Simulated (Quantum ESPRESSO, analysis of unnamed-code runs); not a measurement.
## Vibrations at H_O in SiO2 (P3_221) from displaced atoms (Quantum ESPRESSO)

The cell holds 72 atoms: 24 Si, 47 O and 1 H. Cell: a = 10.045 Å, b = 10.045 Å, c = 11.021 Å, α = 90.0°, β = 90.0°, γ = 120.0°. It derives from SiO2. Nearest the centre at fractional (0.293, 0.421, 0.436): H5 at 0.28 Å, Si11 at 1.76 Å, Si21 at 1.82 Å, O7 at 2.63 Å, O4 at 2.76 Å, O17 at 2.80 Å, O15 at 2.82 Å, O27 at 2.83 Å.

- method: Quantum ESPRESSO plane-wave DFT, PBE, GBRV 1.5 PBE potentials; relaxation of all atoms of a defect supercell at fixed charge in a uniform background (and 2 further levels or steps)
- program: Quantum ESPRESSO 7.5 and analysis of the unnamed code runs 0.2.0
- settings of one run: cutoff 612.256 eV, 198 bands, valence Si: 4.0, O: 6.0, H: 1.0 e, potential kinds Si: us, O: us, H: us
- cost: 37 runs, 1.9 h in all on 4 MPI ranks of Arm Neoverse V1, shared host (the runs of this entry)
- notes: Limits: harmonic modes at zero temperature, one cell at the zone centre, and PBE’s own bond lengths, which move frequencies by a few per cent; hydrogen in a bridge or a short hydrogen bond is strongly anharmonic, and modes on the outer displaced atoms depend on the cut.
- atoms displaced: 6
- highest modes: 1774, 1049, 1014, 1010 cm⁻¹
- highest mode lies on: H5, share 0.95

The highest mode lies at 1774 cm⁻¹, with a share of 0.95 on H5. In the relaxed cell the nearest neighbours of H5 are Si11 at 1.51 Å, Si21 at 2.08 Å and O7 at 2.51 Å.

[Hosts, paths, dates, database ids (printed as entryN), source tags and the programs' standing remarks are cut or masked in the printed files.]
